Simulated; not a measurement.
# Sn_C in MgB2C2 (Pnnm), charge +1, part 2 of 3

Wanted: the geometry of Sn_C at charge +1 in MgB2C2 (Pnnm), and the states that it brings. We take a cell of 80 host atoms with 1 C taken out and 1 Sn put in.

Plane-wave PAW DFT, PBEsol; relaxation and single points of a defect supercell at fixed charge in a uniform background.

So far: Set-up; Relaxing the atoms, PBEsol.

## Step 2: Relaxing the atoms, PBEsol (continued)

Level of this step: plane-wave PAW DFT, PBEsol; relaxation of all atoms of a defect supercell at fixed charge in a uniform background.

The steps of the relaxation:

| step | energy less that of the first step (eV) | largest force component (eV/Å) |
| --- | --- | --- |
| 1 | 0.0000 | 29.6303 |
| 2 | -14.3190 | 11.5013 |
| 3 | -21.0030 | 2.5472 |
| 4 | -21.6472 | 1.0951 |
| 5 | -21.9805 | 1.0506 |
| 6 | -22.2894 | 0.7933 |
| 7 | -22.6270 | 0.7029 |
| 8 | -22.9802 | 0.5773 |
| 9 | -23.0854 | 0.6288 |
| 10 | -23.1696 | 0.2514 |
| 11 | -23.1530 | 0.3144 |
| 12 | -23.2115 | 0.0819 |
| 13 | -23.2132 | 0.0686 |
| 14 | -23.2139 | 0.0154 |
| 15 | -23.2139 | 0.0154 |

Relaxation step 11 was tried and not accepted.

The atoms that moved most (Å, from the sites as typed, ahead of the random displacement, the mean shift of all atoms taken out):

| atom | dx | dy | dz | length |
| --- | --- | --- | --- | --- |
| Sn55 | 0.415 | 1.193 | 0.034 | 1.263 |
| Mg64 | -0.801 | -0.040 | 0.063 | 0.804 |
| Mg44 | -0.734 | -0.023 | -0.073 | 0.738 |
| B72 | 0.295 | 0.071 | 0.306 | 0.431 |
| B52 | 0.253 | 0.050 | -0.270 | 0.373 |
| Mg42 | -0.255 | 0.161 | 0.003 | 0.301 |
| C54 | -0.114 | 0.220 | -0.004 | 0.248 |
| B69 | -0.092 | 0.210 | -0.019 | 0.230 |

The largest force component ends at 0.0154 eV/Å, within the tolerance of 0.02 eV/Å. The energy fell by 23.21 eV, counted from the randomly displaced start.

Neighbours of Sn55 at the end:

| atom | distance (Å) |
| --- | --- |
| B72 | 2.138 |
| B52 | 2.163 |
| B45 | 2.486 |
| B48 | 2.565 |
| Mg44 | 2.637 |
| Mg64 | 2.647 |
| B70 | 2.788 |
| C80 | 2.800 |
| B50 | 2.830 |
| C60 | 2.852 |

## Step 3: Single point on the relaxed structure

This run also reports how far each state near the gap is spread, and the spin density at the nuclei.

Input file qp1_M1.point/input.yaml:

```yaml
crystal:
  checkpoint: "../qp1_M1.relax.run"
  host: checkpoint
total_charge: 1
basis:
  ecutwfc: 420
  xc_grid: 2
hamiltonian:
  xc: pbesol
kpoints:
  mp_grid: { grid: [1, 1, 1], shift: [0.25, 0.25, 0.25] }
magnetization:
  spin_polarized: true
  initial_magnetization: 1
  spin_locking: { lock_magnetization: hard }
scf:
  occupations: { method: fixed }
  max_iter: 80
output:
  forces: true
  eigenvalues: true
  charged_corrections:
    epsilon: [10.49, 6.47, 9.37]
    static_epsilon: [15.98, 10.31, 13.23]
    defect_position: [0.497092, 0.282568, 0.625]
  eigenstates: { localisation: true }
  populations: true
  efg: {}
checkpoint:
  read: "../qp1_M1.relax.run"
  write: "../qp1_M1.point.run"
  compress: false
  write_wavefunctions: false
  write_every: 100000
```

Command:

```sh
dft run input.yaml --threads 2 --pin off --max-ram 3768MiB --backend cpu --events-out ev --progress --plain --runs-dir out
```

Numbers of over 12 decimals in the logs are rounded to 6 here.

The log of the run:

```text
[...]
crystal.checkpoint: the structure is that of <dir>, a `relax` run, at its step 15: its result, under pbesol at a charge of 1 e; 80 atoms read, 0 with a starting moment; crystal.structure_sha256 for this input is
Sn: output.efg is read without spin–orbit coupling, which moves field gradients at and beside such atoms by some per cent and up to a factor of two; PAW files take it under magnetization.noncollinear and magnetization.spin_orbit
[...]
Crystal: 80 atoms, lattice volume = 732.606 Å³
Basis set: ecut = 420 eV, 14317 PW (Γ), exchange–correlation on 120×120×150 points (8 copies of the dense FFT grid, shifted against one another)
Bands: 277, of which v1, the nominal top of the filled ones, is band 197 counted from 1 (196 counted from 0)
Symmetry: 1 space group operations
[...]
k-points: 1
[...]
Starting moments: Σ|m| = 1 μB on 80 of 80 sites; this step starts from the density that it was given
[...]
SCF iter   1: F=—  HF=-49088.759703 eV  |F-HF|=—  |Δ(HF+E_count)|=         —  Δρ=5.58e-7 (↑5.40e-7 ↓5.58e-7)  dr2=1.24e-8  dr2_m=8.51e-11  M=1.000 μB ∫|m|=1.086 μB  β_m=0.30  ethr=9.96e-12  ⟨swp⟩=3.0  Hψ=1312  notcnv=0
[...]
SCF iter   2: F=-49088.759703 eV  HF=-49088.759703 eV  |F-HF|=1.38e-9  |Δ(HF+E_count)|=   1.00e-9  Δρ=4.27e-7 (↑4.25e-7 ↓4.27e-7)  dr2=7.18e-9  dr2_m=4.33e-11  M=1.000 μB ∫|m|=1.086 μB  ethr=3.16e-12  ⟨swp⟩=2.0  Hψ=790  notcnv=0
SCF 1 converged in 2 iterations: F = -49088.759703 eV  dr2 = 7.18e-9
[...]
SCF converged after 2 iterations
Magnetization: 1.0000 μB (197.0000 up, 196.0000 down)
Absolute magnetization: 1.0894 μB (∫|ρ↑−ρ↓|, with the PAW one-centre terms)
[...]
Per-site moments (μB) at R_I (Å): [(0.000888768, 0.957801), (0.00115371, 0.957730), (0.000570252, 0.955887), [... 77 left out ...]
Free energy (F): -49088.759703 eV
[...]
Internal energy: -49088.759703 eV  (E = F + TS)
E sigma→0 (E₀):  -49088.759703 eV
Fermi energy:    8.728641 (↑ 8.728641, ↓ 8.553862) eV
[...]
--- Forces (eV/Å), atoms counted from 1 ---
  atom   1  Mg    -0.00224784    -0.00092078     0.00042822
  atom   2  Mg     0.00295521    -0.00103166    -0.00085998
  [... 32 atoms left out ...]
  atom  35  C     -0.00004319     0.00437608     0.00247262
  [... 6 atoms left out ...]
  atom  42  Mg     0.00249938    -0.00150419     0.00109375
  [... 1 atom left out ...]
  atom  44  Mg     0.01542042    -0.00083857     0.00351462
  atom  45  B     -0.00332380    -0.00392589    -0.00190560
  [... 6 atoms left out ...]
  atom  52  B     -0.00931891    -0.00257943    -0.00508363
  [... 2 atoms left out ...]
  atom  55  Sn    -0.01060472     0.01407771     0.00135608
  [... 1 atom left out ...]
  atom  57  C     -0.00017141     0.00296415    -0.00283506
  [... 6 atoms left out ...]
  atom  64  Mg     0.00566574    -0.00250878    -0.00906753
  [... 7 atoms left out ...]
  atom  72  B     -0.00810535    -0.00055080     0.00042594
  [... 4 atoms left out ...]
  atom  77  C      0.00206104     0.00228670     0.00436522
  [... 3 atoms left out ...]
  max |Σ_I F_I| component: 2.40e-5 eV/Å
--- PAW observables at the nuclei: V_zz in 10²¹ V/m², potentials from the cell's mean, atoms counted from 1 ---
  [... 68 lines on atoms farther from the defect left out ...]
  atom  35  C  V_zz =    +2.328541   η = 0.1672   by run symmetry: allowed
            electrostatic potential = -415.900465 V   contact ρ = 860.128940 e/Å³   contact ρ_s (e/Å³): all electrons +0.070134, valence +0.118954
  [... 12 lines on atoms farther from the defect left out ...]
  atom  42  Mg V_zz =    -0.385007   η = 0.5459   by run symmetry: allowed
[...]
atom  44  Mg V_zz =    -2.742852   η = 0.7092   by run symmetry: allowed
[...]
atom  45  B  V_zz =    +2.276592   η = 0.7766   by run symmetry: allowed
[...]
atom  52  B  V_zz =    -2.589424   η = 0.8599   by run symmetry: allowed
[...]
atom  55  Sn V_zz =   +22.345771   η = 0.6816   by run symmetry: allowed
[...]
atom  57  C  V_zz =    +1.867447   η = 0.2191   by run symmetry: allowed
[...]
atom  64  Mg V_zz =    -2.900313   η = 0.7308   by run symmetry: allowed
[...]
atom  72  B  V_zz =    +2.609008   η = 0.9708   by run symmetry: allowed
[...]
atom  77  C  V_zz =    +1.731395   η = 0.3216   by run symmetry: allowed
[...]
F Makov-Payne    = n/a  (the rows are of the electrons' constant alone; dft place-levels tells what screens the charge)
[...]
--- Band table (eV) ---
[...]
--- Löwdin populations: 80 sites ---
  site symbol       q [e]    m [muB]
     0     Mg      8.3106     0.0004
     1     Mg      8.3087     0.0006
  [... 32 atoms left out ...]
    34      C      4.5613     0.0608
  [... 6 atoms left out ...]
    41     Mg      8.3455    -0.0016
  [... 1 atom left out ...]
    43     Mg      8.3449     0.0009
    44      B      3.3702    -0.0109
  [... 6 atoms left out ...]
    51      B      3.2796     0.1104
  [... 2 atoms left out ...]
    54     Sn     13.6236     0.1641
  [... 1 atom left out ...]
    56      C      4.6525     0.0115
  [... 6 atoms left out ...]
    63     Mg      8.3475     0.0031
  [... 7 atoms left out ...]
    71      B      3.2686     0.1042
  [... 4 atoms left out ...]
    76      C      4.6570     0.0093
  [... 3 atoms left out ...]
  spilling = 0.005120 (of n_electrons = 393.000000)
```

It took 51 s on 2 threads of Arm Neoverse V1, shared host; peak memory 2.1 GiB; 99 s of CPU time.

From eigenstates.tsv, first k-point; energies on the run's zero. The participation number counts the atoms that a state is spread over, of 80; bands count from 0.

| spin | band | energy (eV) | occupation | participation | largest share on | share |
| --- | --- | --- | --- | --- | --- | --- |
| down | 190 | 7.675 | 1.00 | 48.9 | C37 | 0.05 |
| down | 191 | 7.697 | 1.00 | 38.1 | C17 | 0.08 |
| down | 192 | 7.932 | 1.00 | 53.4 | Sn55 | 0.05 |
| down | 193 | 8.002 | 1.00 | 33.6 | C60 | 0.04 |
| down | 194 | 8.470 | 1.00 | 38.8 | Sn55 | 0.09 |
| down | 195 | 8.554 | 1.00 | 22.3 | B45 | 0.13 |
| down | 196 | 8.910 | 0.00 | 23.5 | Sn55 | 0.11 |
| down | 197 | 9.761 | 0.00 | 52.6 | B32 | 0.05 |
| down | 198 | 9.855 | 0.00 | 39.6 | B45 | 0.06 |
| down | 199 | 10.004 | 0.00 | 54.2 | B45 | 0.04 |
| down | 200 | 10.208 | 0.00 | 44.7 | B11 | 0.07 |
| up | 191 | 7.675 | 1.00 | 37.1 | C17 | 0.08 |
| up | 192 | 7.899 | 1.00 | 51.3 | Sn55 | 0.05 |
| up | 193 | 7.995 | 1.00 | 32.8 | C60 | 0.04 |
| up | 194 | 8.425 | 1.00 | 40.8 | Sn55 | 0.08 |
| up | 195 | 8.511 | 1.00 | 23.3 | B45 | 0.13 |
| up | 196 | 8.729 | 1.00 | 24.7 | Sn55 | 0.11 |
| up | 197 | 9.731 | 0.00 | 52.4 | B32 | 0.04 |
| up | 198 | 9.830 | 0.00 | 39.7 | B45 | 0.06 |
| up | 199 | 9.984 | 0.00 | 53.9 | B45 | 0.04 |
| up | 200 | 10.191 | 0.00 | 44.2 | B11 | 0.07 |
| up | 201 | 10.348 | 0.00 | 53.1 | B29 | 0.07 |

Under PBEsol at one point at (¼, ¼, ¼), the highest filled state is spin up, spread over 25 of 80 atoms, and the lowest empty one, 0.18 eV above it, is spin down, spread over 24 of 80 atoms.

Valence electrons by atom (Löwdin), nearest atoms first, with the excess over far atoms of the same element, which can also hold differences between inequivalent host sites (the log counts sites from 0):

| atom | distance from the centre (Å) | electrons | excess |
| --- | --- | --- | --- |
| Sn55 | 1.26 | 13.624 | - |
| B45 | 1.52 | 3.370 | 0.243 |
| B52 | 1.96 | 3.280 | 0.152 |
| B72 | 2.00 | 3.269 | 0.141 |
| Mg42 | 2.13 | 8.345 | 0.034 |
| C77 | 2.66 | 4.657 | 0.020 |
| C57 | 2.67 | 4.653 | 0.016 |
| Mg44 | 2.74 | 8.345 | 0.034 |

The atoms' spheres hold 0.39 of the 1 μB, none over 0.04 μB.

Contact couplings A = (2/3) μ0 ge μB gN μN ρs / (2S h), for each element's most abundant magnetic isotope:

| atom | isotope | distance from the centre (Å) | contact spin density (e/Å³) | A (MHz) |
| --- | --- | --- | --- | --- |
| Sn55 | 119Sn | 1.26 | -0.361 | 89.8 |
| C35 | 13C | 2.83 | 0.0701 | 11.7 |
| C75 | 13C | 2.83 | 0.0680 | 11.3 |
| B32 | 11B | 4.29 | 0.0472 | 10.0 |
| B12 | 11B | 4.29 | 0.0440 | 9.4 |
| B66 | 11B | 4.28 | 0.0407 | 8.7 |
| B26 | 11B | 4.27 | 0.0401 | 8.5 |
| C15 | 13C | 5.53 | 0.0451 | 7.5 |
| C60 | 13C | 3.92 | 0.0406 | 6.8 |
| B52 | 11B | 1.96 | 0.0234 | 5.0 |

## Step 4: One more run at this charge

The first relaxation is repeated from another random start, with a change in its input.

Input file qp1_M1.try0/input.yaml:

```yaml
crystal:
  lattice:
    - [4.61704894, 7.17101119, 0.0]
    - [-4.61704894, 7.17101119, 0.0]
    - [0.0, 0.0, 2.76589616]
  atoms:
    - { symbol: Mg, position: [0.0, 0.5, 0.5] }
    - { symbol: Mg, position: [0.5, 0.0, 0.5] }
    - { symbol: Mg, position: [0.0, 0.0, 0.0] }
    - { symbol: Mg, position: [0.5, 0.5, 0.0] }
    - { symbol: B, position: [0.30686491, 0.42274144, 0.5] }
    - { symbol: B, position: [0.80686491, 0.92274144, 0.5] }
    - { symbol: B, position: [0.19313509, 0.07725856, 0.5] }
    - { symbol: B, position: [0.69313509, 0.57725856, 0.5] }
    - { symbol: B, position: [0.42274144, 0.80686491, 0.0] }
    - { symbol: B, position: [0.92274144, 0.30686491, 0.0] }
    - { symbol: B, position: [0.07725856, 0.69313509, 0.0] }
    - { symbol: B, position: [0.57725856, 0.19313509, 0.0] }
    - { symbol: C, position: [0.00257364, 0.21824658, 0.5] }
    - { symbol: C, position: [0.50257364, 0.71824658, 0.5] }
    - { symbol: C, position: [0.49742636, 0.28175342, 0.5] }
    - { symbol: C, position: [0.99742636, 0.78175342, 0.5] }
    - { symbol: C, position: [0.21824658, 0.50257364, 0.0] }
    - { symbol: C, position: [0.71824658, 0.00257364, 0.0] }
    - { symbol: C, position: [0.28175342, 0.99742636, 0.0] }
    - { symbol: C, position: [0.78175342, 0.49742636, 0.0] }
  supercell: [1, 1, 4]
  defects: [{ substitution: { at: 54, symbol: Sn } }]
total_charge: 1
basis:
  ecutwfc: 420
  xc_grid: 2
hamiltonian:
  xc: pbesol
kpoints:
  mp_grid: { grid: [1, 1, 1], shift: [0.25, 0.25, 0.25] }
magnetization:
  spin_polarized: true
  initial_magnetization: 3
  spin_locking: { lock_magnetization: hard }
scf:
  occupations: { method: fixed }
  max_iter: 80
output:
  forces: true
  charged_corrections:
    epsilon: [10.49, 6.47, 9.37]
    static_epsilon: [15.98, 10.31, 13.23]
    defect_position: [0.497092, 0.282568, 0.625]
relax:
  f_tol: 0.02
  max_steps: 40
  random_displacement: { seed: 2894 }
```

The log of the run:

```text
[...]
Crystal: 80 atoms, lattice volume = 732.606 Å³
Basis set: ecut = 420 eV, 14317 PW (Γ), exchange–correlation on 120×120×150 points (8 copies of the dense FFT grid, shifted against one another)
Bands: 278, of which v1, the nominal top of the filled ones, is band 197 counted from 1 (196 counted from 0)
Symmetry: 1 space group operations
k-points: 1
[...]
Starting moments: Σ|m| = 3 μB on 80 of 80 sites
[...]
SCF iter   1: F=—  HF=-49106.553905 eV  |F-HF|=—  |Δ(HF+E_count)|=         —  Δρ=5.71e-2 (↑5.60e-2 ↓5.71e-2)  dr2=1.17e2  dr2_m=1.33e-1  M=3.000 μB ∫|m|=3.000 μB  β_m=0.30  ethr=3.10e-3  ⟨swp⟩=5.0  Hψ=1914  notcnv=0  defer=150
[...]
SCF iter  11: F=-49067.832430 eV  HF=-49067.832430 eV  |F-HF|=1.96e-7  |Δ(HF+E_count)|=   1.40e-6  Δρ=4.93e-6 (↑4.54e-6 ↓4.93e-6)  dr2=7.50e-7  dr2_m=1.01e-8  M=3.000 μB ∫|m|=3.020 μB  ethr=2.54e-9  ⟨swp⟩=4.0  Hψ=1250  notcnv=0
SCF 1 converged in 11 iterations: F = -49067.832430 eV  dr2 = 7.50e-7
[...]
relax step   1: F+E_penalty+E_count = -49067.83243033 eV  Δ(F+E_penalty+E_count) = +0.000e0 eV  max|allowed force component| = 2.392e1 eV/Å  Δτ_max = 0.0000 Å  (11 SCF iters, dr2 threshold 1.00e-5 eV, accepted)
[...]
relax step   2: F+E_penalty+E_count = -49079.82218811 eV  Δ(F+E_penalty+E_count) = -1.199e1 eV  max|allowed force component| = 9.260e0 eV/Å  Δτ_max = 0.1954 Å  (7 SCF iters, dr2 threshold 1.00e-4 eV, accepted)
[...]
relax step   5: F+E_penalty+E_count = -49086.62683704 eV  Δ(F+E_penalty+E_count) = -3.792e-1 eV  max|allowed force component| = 9.149e-1 eV/Å  Δτ_max = 0.2000 Å  (6 SCF iters, dr2 threshold 8.60e-5 eV, accepted)
[...]
relax step  10: F+E_penalty+E_count = -49087.67874272 eV  Δ(F+E_penalty+E_count) = -6.416e-2 eV  max|allowed force component| = 3.139e-1 eV/Å  Δτ_max = 0.1949 Å  (9 SCF iters, dr2 threshold 4.05e-5 eV, accepted)
[...]
relax step  15: F+E_penalty+E_count = -49087.77740911 eV  Δ(F+E_penalty+E_count) = -5.976e-3 eV  max|allowed force component| = 8.571e-2 eV/Å  Δτ_max = 0.0347 Å  (7 SCF iters, dr2 threshold 2.64e-5 eV, accepted)
[...]
relax step  20: F+E_penalty+E_count = -49087.79431755 eV  Δ(F+E_penalty+E_count) = +7.173e-3 eV  max|allowed force component| = 1.277e-1 eV/Å  Δτ_max = 0.0512 Å  (8 SCF iters, dr2 threshold 1.03e-6 eV, rejected (line search))
[...]
relax step  22: F+E_penalty+E_count = -49087.80330105 eV  Δ(F+E_penalty+E_count) = -2.054e-4 eV  max|allowed force component| = 1.556e-2 eV/Å  Δτ_max = 0.0059 Å  (8 SCF iters, accepted)
NSCF: frozen V_eff on 1 k-points
[...]
SCF converged after 8 iterations
Stability checked in part: among states of this total moment the steps that led to this state did not find it unstable. No probe was made; neither looks for a lower state of another moment (fixed_total_moment; see scf.lower_state_search)
Magnetization: 3.0000 μB (198.0000 up, 195.0000 down)
Absolute magnetization: 3.0737 μB (∫|ρ↑−ρ↓|, with the PAW one-centre terms)
[...]
Per-site moments (μB) at R_I (Å): [(0.00380168, 0.952954), (0.00376437, 0.952131), (0.00197375, 0.951242), [... 77 left out ...]
Free energy (F): -49087.803301 eV
[...]
Internal energy: -49087.803301 eV  (E = F + TS)
E sigma→0 (E₀):  -49087.803301 eV
Fermi energy:    9.321617 (↑ 9.632591, ↓ 8.508309) eV
[...]
--- Forces (eV/Å), atoms counted from 1 ---
  atom   1  Mg     0.00091761    -0.00426388    -0.00109827
  atom   2  Mg    -0.00051107    -0.00441659    -0.00022917
  [... 39 atoms left out ...]
  atom  42  Mg     0.00217009    -0.01096491    -0.00043716
  [... 1 atom left out ...]
  atom  44  Mg    -0.00313461     0.01236766    -0.00188056
  atom  45  B     -0.00388521    -0.00687384     0.00324617
  [... 6 atoms left out ...]
  atom  52  B      0.01556043     0.00410242    -0.00915259
  [... 2 atoms left out ...]
  atom  55  Sn    -0.01068933     0.00666919     0.00790719
  [... 1 atom left out ...]
  atom  57  C      0.00095111     0.00006999    -0.00479671
  [... 6 atoms left out ...]
  atom  64  Mg    -0.00646787     0.01083738     0.00289093
  [... 7 atoms left out ...]
  atom  72  B     -0.00448006     0.00828681    -0.01356092
  [... 4 atoms left out ...]
  atom  77  C     -0.00471791    -0.00054271     0.00070928
  atom  78  C      0.00855024     0.00024817     0.01117413
  [... 2 atoms left out ...]
  max |Σ_I F_I| component: 5.96e-6 eV/Å
[...]
--- Band table (eV) ---
[...]
--- Relaxed structure (22 steps of the walk, 20 accepted, 0 SCFs on fresh bases) ---
  F+E_penalty+E_count = -49087.80330105 eV   max|allowed force component| = 1.556e-2 eV/Å
  atoms:
    - { symbol: Mg, position: [-0.004952, 0.499798, 0.124348] }
    - { symbol: Mg, position: [0.499978, -0.005894, 0.124817] }
    [... 39 atoms left out ...]
    - { symbol: Mg, position: [0.484538, 0.033788, 0.625006] }
    [... 1 atom left out ...]
    - { symbol: Mg, position: [0.443426, 0.544281, 0.494517] }
    - { symbol: B, position: [0.297119, 0.400553, 0.623563] }
    [... 6 atoms left out ...]
    - { symbol: B, position: [0.592405, 0.181224, 0.477796] }
    [... 2 atoms left out ...]
    - { symbol: Sn, position: [0.693588, 0.291445, 0.626200] }
    [... 1 atom left out ...]
    - { symbol: C, position: [0.218029, 0.486106, 0.499136] }
    [... 6 atoms left out ...]
    - { symbol: Mg, position: [0.440918, 0.545506, 0.754372] }
    [... 7 atoms left out ...]
    - { symbol: B, position: [0.598409, 0.180831, 0.775062] }
    [... 4 atoms left out ...]
    - { symbol: C, position: [0.217326, 0.484439, 0.749060] }
    - { symbol: C, position: [0.724330, -0.006365, 0.749975] }
    [... 2 atoms left out ...]
```

Wall time 15 min (2 threads); peak memory 2.2 GiB.

The change under test: higher spin. Keys that steer the run, such as step limits, occupations and the start, can differ too, as the input shows.

The steps of the relaxation:

| step | energy less that of the first step (eV) | largest force component (eV/Å) |
| --- | --- | --- |
| 1 | 0.0000 | 23.9243 |
| 2 | -11.9898 | 9.2598 |
| 3 | -17.5121 | 2.6652 |
| 4 | -18.4152 | 1.0186 |
| 5 | -18.7944 | 0.9149 |
| 6 | -19.0980 | 0.6011 |
| 7 | -19.3672 | 0.5671 |
| 8 | -19.6195 | 0.5602 |
| 9 | -19.7822 | 0.3359 |
| 10 | -19.8463 | 0.3139 |
| 11 | -19.8955 | 0.1863 |
| 12 | -19.8898 | 0.4586 |
| 13 | -19.9262 | 0.2139 |
| 14 | -19.9390 | 0.1864 |
| 15 | -19.9450 | 0.0857 |
| 16 | -19.9507 | 0.1456 |
| 17 | -19.9597 | 0.1000 |
| 18 | -19.9653 | 0.0709 |
| 19 | -19.9691 | 0.0478 |
| 20 | -19.9619 | 0.1277 |
| 21 | -19.9707 | 0.0204 |
| 22 | -19.9709 | 0.0156 |

Relaxation steps 12, 20 were tried and not accepted.

The atoms that moved most (Å, from the sites as typed, ahead of the random displacement, the mean shift of all atoms taken out):

| atom | dx | dy | dz | length |
| --- | --- | --- | --- | --- |
| Sn55 | 0.860 | 1.474 | 0.018 | 1.706 |
| Mg64 | -0.484 | -0.100 | 0.053 | 0.497 |
| Mg44 | -0.467 | -0.090 | -0.056 | 0.479 |
| B72 | 0.153 | 0.061 | 0.282 | 0.327 |
| B52 | 0.123 | 0.021 | -0.241 | 0.272 |
| Mg42 | -0.229 | 0.129 | 0.005 | 0.263 |
| B45 | 0.056 | -0.231 | -0.011 | 0.238 |
| C77 | 0.078 | -0.139 | -0.006 | 0.160 |

With the change (higher spin) the relaxation ends 0.956 eV above the first.

The relaxation ends 250 meV an atom lower than the displaced start, with a largest force component of 0.016 eV/Å.

(Continued in part 3 of 3.)

[Logs are printed without paths, hosts, clocks, repeated set-up lines and the standing remarks that a program may print on its own settings, such as how far it seeks lower states.]

[Hosts, paths, dates, database ids (printed as entryN), source tags and the programs' standing remarks are cut or masked in the printed files.]

[A defect's name tells the site on which it was built; relaxed atoms can leave that site.]

[For some hosts the program warned that the k-mesh of the response run may be too coarse for force constants and the static dielectric constant; such warnings are not shown here.]
